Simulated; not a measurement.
# CoCu2SiS4: spectral function in the small cell's zone, part 3 of 3

How much of the parent's band structure survives the superstructure in CoCu2SiS4?

DFT, LDA, plane-wave PAW, default files, scalar-relativistic (the session's first sound run).

So far. Step 2 (Effective bands): At the Fermi level the DOS is 4.09 states/eV a cell, and on the broadened curves Co 3d holds 70 % of the total there.

## Step 3: With PBEsol

This step: DFT, PBEsol, plane-wave PAW, default files, scalar-relativistic.

The run is repeated with PBEsol on the same cell, to see how much the levels hang on the functional.

input.yaml

```yaml
crystal:
  lattice:
    - [-2.6322, 2.6322, 5.158]
    - [2.6322, -2.6322, 5.158]
    - [2.6322, 2.6322, -5.158]
  atoms:
    - { symbol: Cu, position: [0.25, 0.75, 0.5], spin: 0.6 }
    - { symbol: Cu, position: [0.75, 0.25, 0.5], spin: 0.6 }
    - { symbol: Co, position: [0.0, 0.0, 0.0], spin: 2.0 }
    - { symbol: S, position: [0.1465, 0.6069, 0.0] }
    - { symbol: S, position: [0.8535, 0.8535, 0.4604] }
    - { symbol: S, position: [0.6069, 0.1465, 0.0] }
    - { symbol: S, position: [0.3931, 0.3931, 0.5396] }
    - { symbol: Si, position: [0.5, 0.5, 0.0] }
magnetization:
  spin_polarized: true
kpoints:
  mp_grid: { grid: [8, 8, 8] }
scf:
  occupations: { method: fermi_dirac, width: 0.02 }
  n_extra_bands: 10
hamiltonian:
  xc: pbesol
  pseudopotentials: { kind: paw }
output:
  forces: true
  stress: true
  eigenstates:
    kpoints:
      - [0.0, 0.0, 0.0]
      - [0.04194925, -0.04194925, 0.04194925]
      - [0.0838985, -0.0838985, 0.0838985]
      - [0.12584775, -0.12584775, 0.12584775]
      - [0.167797, -0.167797, 0.167797]
      - [0.20974625, -0.20974625, 0.20974625]
      # [... 46 more points ...]
      - [0.41949233, -0.41949233, -0.41271033]
      - [0.46144167, -0.46144167, -0.45465967]
    e_range: [-7.0, 6.0]
    unfold: { supercell_matrix: [[2, 0, -1], [0, 2, -1], [-1, -1, 2]] }
```

Started as:

```
$ dft run input.yaml --threads 4 --pin off --max-ram 10240MiB --backend cpu --events-out ev --progress --plain --runs-dir out
```

Numbers of over 12 decimals in the logs are rounded to 6 here.

Output:

```text
[...]
Crystal: 8 atoms, lattice volume = 142.948 Å³
Basis set: ecut = 420 eV, 2817 PW (Γ), exchange–correlation on 90×90×90 points (8 copies of the dense FFT grid, shifted against one another)
Bands: 52, of which v1, the nominal top of the filled ones, is band 42 counted from 1 (41 counted from 0)
Symmetry: 8 space group operations
[...]
k-points: 59 of 512 (time reversal used)
[...]
Starting moments: Σ|m| = 3.2 μB on 3 of 8 sites
[...]
SCF iter   1: F=—  HF=-22435.865361 eV  |F-HF|=—  |Δ(HF+E_count)|=         —  Δρ=9.65e-2 (↑6.73e-2 ↓9.65e-2)  dr2=3.12e1  dr2_m=4.35e-1  M=2.795 μB ∫|m|=2.816 μB  β_m=0.30  ethr=3.10e-3  ⟨swp⟩=7.6  Hψ=25308  notcnv=0
[...]
SCF iter  16: F=-22434.653247 eV  HF=-22434.653247 eV  |F-HF|=2.24e-8  |Δ(HF+E_count)|=   1.51e-9  Δρ=3.93e-6 (↑1.14e-6 ↓3.93e-6)  dr2=2.91e-8  dr2_m=3.67e-9  M=3.000 μB ∫|m|=3.016 μB  ethr=2.32e-11  ⟨swp⟩=8.9  Hψ=23826  notcnv=0
SCF 1 converged in 16 iterations: F = -22434.653247 eV  dr2 = 2.91e-8
[...]
NSCF: frozen V_eff on 54 k-points
SCF converged after 16 iterations
Magnetization: 2.9999 μB (43.0000 up, 40.0000 down)
Absolute magnetization: 3.0158 μB (∫|ρ↑−ρ↓|, with the PAW one-centre terms)
[...]
Per-site moments (μB) at R_I (Å): [(0.110825, 0.940130), (0.110825, 0.940130), (2.152248, 0.980726), (0.067606, 0.880388), (0.067606, 0.880388), (0.067606, 0.880388), (0.067606, 0.880388), (0.011049, 0.880388)]
Free energy (F): -22434.653247 eV
[...]
Internal energy: -22434.649313 eV  (E = F + TS)
E sigma→0 (E₀):  -22434.651280 eV
Entropy (-TS):   -0.003933 eV (-0.492 meV/atom)
Fermi energy:    8.341290 eV
[...]
--- Forces (eV/Å), atoms counted from 1 ---
  atom   1  Cu    -0.00000000     0.00000000     0.00000000
  atom   2  Cu    -0.00000000    -0.00000000     0.00000000
  atom   3  Co     0.00000000     0.00000000    -0.00000000
  atom   4  S      0.69406765    -0.69406765    -0.00873661
  atom   5  S      0.69406765     0.69406765     0.00873661
  atom   6  S     -0.69406765     0.69406765    -0.00873661
  atom   7  S     -0.69406765    -0.69406765     0.00873661
  atom   8  Si     0.00000000     0.00000000    -0.00000000
  max |Σ_I F_I| component: 3.96e-16 eV/Å
--- Stress (GPa, compression-positive) ---
       -3.536442       0.000000       0.000000
        0.000000      -3.536442      -0.000000
        0.000000      -0.000000      -2.672351
  P = ⅓ Tr σ = -3.2484 GPa (-32.484 kbar)
--- Band table (eV; the first three rows and the last of 118) ---
  k-point 0 ↑: bands = [... 38 lower, 6.5324, 6.8156, 8.0992, 8.2379, 8.2379, 9.9940, 10.4649, 11.7836, ... 6 higher]
  k-point 1 ↑: bands = [... 38 lower, 6.6454, 6.9697, 7.7630, 7.9632, 8.1965, 10.4701, 10.8347, 12.2320, ... 6 higher]
  k-point 2 ↑: bands = [... 38 lower, 6.9696, 7.1711, 7.3769, 7.4874, 8.0680, 10.8001, 11.6846, 12.0639, ... 6 higher]
  k-point 58 ↓: bands = [... 38 lower, 7.5334, 7.6092, 8.5167, 8.5167, 8.9435, 11.1024, 11.1024, 11.2953, ... 6 higher]
```

It took 50 s on 4 threads of Intel Xeon Platinum 8259CL at 2.50GHz (Skylake/Cascade Lake), shared host; peak memory 1 GiB; 3.3 min of CPU time.

Numbers from this step:

* free energy: -22434.6532 eV
* energy at zero smearing: -22434.6513 eV
* smearing term TS: 0.003933 eV
* Fermi energy: 8.341 eV
* magnetization: 3.000 μB
* absolute magnetization: 3.016 μB
* site moments: 0.1108, 0.1108, 2.152, 0.06761, 0.06761, 0.06761, 0.06761, 0.01105 μB
* pressure: -3.248 GPa

A(k,E), total, spin up over k along the path and E. Zero: Fermi level.

Ten even steps from '_' (0.0 eV⁻¹) to '@' (4.0 eV⁻¹), each cell a mean:
```
++::______________..__..::::..::++++::::::::..::::..__..____
..____....______..__........____..__................::..____
----..__....__..__________..------::..__________..______..__
__..--::....::..__....____....______......____..::........::
____::..__....::--____....____..____....__..::________..::..
__::____::::--::__....____......__..::::::....__________..--
--____________________________..::::________________________
____________________________________________________________
____________________________________________________________
::____________________________..::::________________________
++##--..____________......::--++++**++====--::..____________
____==--__........::........--..____::__..::::--::::..__....
____..--++++++++--::::::----..______..::::::::----::::==++++
==----====++##**++++++++++==========================++==++**
::::--======--====++++====--::::::::----------==++++**++==--
____________________________________________________________
______..::::--::..............__________......__....__....--
@@%%**++==::..::::------==++**@@@@@@%%######****--::::--::..
__..--..__....__........::::::..____......____..----::______
______----::----::__..::::..______________________..::------
________..::::::----::..______________::..______..::--::::::
____________________......______________..::::::..__________
```
Columns: k along the path (Å⁻¹) from 0 to 5.39 (not evenly spaced); rows upwards: E (eV) from -6.7 to 5.36.

Peaks of A(k,E) at the labelled points: for each region the eleven nearest the zero at most, each over 6 % of that point's highest, and the highest may be left out; weight and spread sum the levels within three half widths or 0.3 eV, so near peaks share levels. Peaks of the spectral function, the first 40 of 66 rows:

| point | weight on | E (eV) | A (1/eV) | weight near the peak | rms spread of levels (eV) |
| --- | --- | --- | --- | --- | --- |
| Γ | total | -1.24 | 1.416 | 0.564 | 0.198 |
| Γ | total | -0.98 | 1.982 | 0.477 | 0.132 |
| Γ | total | -0.64 | 2.6 | 0.559 | 0.119 |
| Γ | total | -0.38 | 2.013 | 2.464 | 0.189 |
| Γ | total | -0.24 | 5.152 | 2.098 | 0.094 |
| Γ | total | -0.1 | 8.681 | 2.098 | 0.094 |
| Γ | total | 0.64 | 5.966 | 1.425 | 0.111 |
| Γ | total | 0.88 | 3.54 | 1.425 | 0.111 |
| Γ | total | 1.66 | 5.416 | 1.618 | 0.099 |
| Γ | total | 1.84 | 5.4 | 1.749 | 0.136 |
| Γ | total | 2.12 | 1.125 | 1.032 | 0.156 |
| X | total | -2.68 | 2.792 | 0.819 | 0.098 |
| X | total | -2.48 | 3.303 | 1.934 | 0.164 |
| X | total | -2.26 | 7.839 | 3.732 | 0.155 |
| X | total | -2 | 9.262 | 3.348 | 0.116 |
| X | total | -1.58 | 7.569 | 1.853 | 0.067 |
| X | total | -1.5 | 5.445 | 2.018 | 0.102 |
| X | total | -1.26 | 1.608 | 0.92 | 0.09 |
| X | total | -0.8 | 3.547 | 0.832 | 0.053 |
| X | total | 0.18 | 3.727 | 0.579 | 0 |
| X | total | 0.6 | 1.735 | 0.26 | 0 |
| X | total | 2.4 | 5.005 | 0.769 | 0 |
| U | total | -2.02 | 5.447 | 2.807 | 0.166 |
| U | total | -1.82 | 3.016 | 1.867 | 0.164 |
| U | total | -1.7 | 4.45 | 1.913 | 0.135 |
| U | total | -1.5 | 5.648 | 1.646 | 0.111 |
| U | total | -1.18 | 1.508 | 0.513 | 0.133 |
| U | total | -0.8 | 2.864 | 0.6 | 0.097 |
| U | total | -0.48 | 1.42 | 0.581 | 0.207 |
| U | total | -0.22 | 0.944 | 0.313 | 0.131 |
| U | total | 0.1 | 2.034 | 0.557 | 0.097 |
| U | total | 0.28 | 1.816 | 0.557 | 0.097 |
| U | total | 0.78 | 1.64 | 0.249 | 0 |
| K | total | -2.1 | 6.481 | 2.545 | 0.121 |
| K | total | -2.02 | 6.657 | 2.389 | 0.113 |
| K | total | -1.54 | 5.037 | 0.874 | 0.055 |
| K | total | -1.12 | 4.773 | 1.763 | 0.135 |
| K | total | -0.94 | 4.939 | 1.953 | 0.123 |
| K | total | -0.82 | 3.173 | 1.617 | 0.109 |
| K | total | -0.26 | 1.523 | 0.585 | 0.069 |

Levels are drawn here with a half width of 0.05 eV, so heights of A(k,E) don't compare between steps with other widths.

## Step 4: Results

```
least gap of the main run, on its meshes and path                                                       : under 0.05 eV or none
weight of the stored levels near the edges (6 eV each way at most) held by levels of under half a state : 66 %, in 29.4 levels a point
strongest listed peak within 13 eV of the zero, at 1486.7 eV                                            : 2.2 eV binding, mostly Cu 3d
strongest listed peak within 13 eV of the zero, at 21.2 eV                                              : 4.0 eV binding, mostly S 3p
Cu 3d centre of the filled part                                                                         : -2.45 eV (9.8 states an atom)
```

In CoCu2SiS4, 6 % of the unfolded weight of the stored levels near the edges (6 eV each way at most) lies in levels of weight 0.8 or more, which follow one band of the small cell, and 66 % in levels under 0.5 (counting the strongest levels, 40 or so a point); close or degenerate levels can share a band's weight without a visible splitting, and the cell has no clear gap on its mesh. At 21.2 eV the valence spectrum has its highest listed peaks within 10.8 eV at 1.5 eV (S 3p), 2.2 eV (Cu 3d), 4.0 eV (S 3p) and 5.7 eV (S 3p). At 1486.7 eV the valence spectrum has its highest listed peaks within 13 eV at 2.2 eV (Cu 3d) and 4.0 eV (Cu 3d). The shell named is the one with most of the intensity, cross sections included, not always the one with most states there. In the main run, from 1486.7 eV towards hard X-rays the S 3s share grows by 38 points, as its cross section falls more slowly with photon energy than those of the shells it gains on. The state is magnetic, reached from one typed start; no other magnetic start was tried. The metal moments are parallel here, while many such compounds order antiferromagnetically, which changes gaps and band edges. The cell isn't relaxed at this level (forces up to 1.08 eV/Å). The small cell is a construct: the lattice that results if the sites told apart by the superstructure are taken as alike. No such crystal need exist. Point labels of the unfolded spectra are those of the small cell's ideal zone; band tables of other cells use their own zones, and a strained cell shifts the points a little. In an ordered cell, fractional weights come from the new period, which folds the small cell's bands onto each other and mixes them.

[Logs are printed without paths, hosts, clocks, repeated set-up lines and the standing remarks that a program may print on its own settings, such as how far it seeks lower states.]

[Hosts, paths, dates, database ids (printed as entryN), source tags and the programs' standing remarks are cut or masked in the printed files.]

[Maps of the electrostatic potential energy from the program leave out the sawtooth potential of an applied field or a dipole correction, so their vacuum need not be flat; work functions include it.]
